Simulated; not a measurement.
Records of electronic-structure calculations.

### Phonon-limited resistivity of Zn (P6_3/mmc)

Symmetry: P6_3/mmc, No. 194, hexagonal system. Conventional cell: a = 2.620 Å, b = 2.620 Å, c = 5.204 Å, α = 90.00°, β = 90.00°, γ = 120.00°. Nearest to Zn lie 6 Zn at 2.62 Å.

```xyz
2
Lattice="2.6205 0.0000 0.0000 -1.3102 2.2694 0.0000 0.0000 0.0000 5.2037" Properties=species:S:1:pos:R:3 pbc="T T T"
Zn    0.0000    1.5129    1.3009
Zn    1.3102    0.7565    3.9028
```

| Property | Result |
| --- | --- |
| method | DFT PBE, scalar-relativistic, plane waves, PAW |
| program | unnamed code |
| settings of one run | cutoff 420 eV, 12×12×6 k-mesh, Methfessel-Paxton occupations, smearing width 0.2 eV, 24×24×8 scattering mesh, 3×3×2 q-mesh |
| cost | 8 runs, 16 min in all on 4 threads of Arm Neoverse V2, shared host (the runs of this entry) |
| notes | Rows over the melting point describe no crystal. In the run quoted no mode is imaginary at the wavevectors of the 3×3×2 mesh; wavevectors off that mesh are interpolated. Only scattering by harmonic phonons counts; impurities, grain boundaries and thermal expansion are left out. |
| run | PBE, q 3×3×2, k 12×12×6, scattering 24×24×8 |
| coupling constant λ | 0.864 |
| log mean phonon energy ħω_log | 6.51 meV |
| states at the Fermi level | 0.220 states/eV/spin/cell |
| resistivity at 300 K | 11.2, 11.2, 14.9 μΩ cm (xx, yy, zz) |
| Drude plasma energy | 8.35, 8.35, 9.49 eV (xx, yy, zz) |
| resistivity times mean free path | 9.88, 9.88, 9.17 × 10⁻¹⁶ Ω m² (xx, yy, zz) |
| Hall coefficient at 300 K | 0.54, 0.54, 21 (field along x, y, z) × 10⁻¹¹ m³/C |
| change between its two finest scattering meshes | λ 9 %, resistivity at 300 K 3 % |
| time of that run | 7.2 min |

On the last rung that gave a resistivity at the base settings (q 3×3×2, k 12×12×6, scattering 24×24×8), Zn (P6_3/mmc) has λ = 0.86 and a phonon-limited resistivity of 12.4 μΩ cm at 300 K. The Sommerfeld coefficient follows from γ = (π²/3) k_B² N(E_F)(1 + λ) with both spins counted, 0.966 with the factor and 0.518 without (mJ/(mol K²), run with q 3×3×2, k 12×12×6, scattering 24×24×8).

[Logs are printed without paths, hosts, clocks, repeated set-up lines and the standing remarks that a program may print on its own settings, such as how far it seeks lower states.]

[Hosts, paths, dates, database ids (printed as entryN), source tags and the programs' standing remarks are cut or masked in the printed files.]
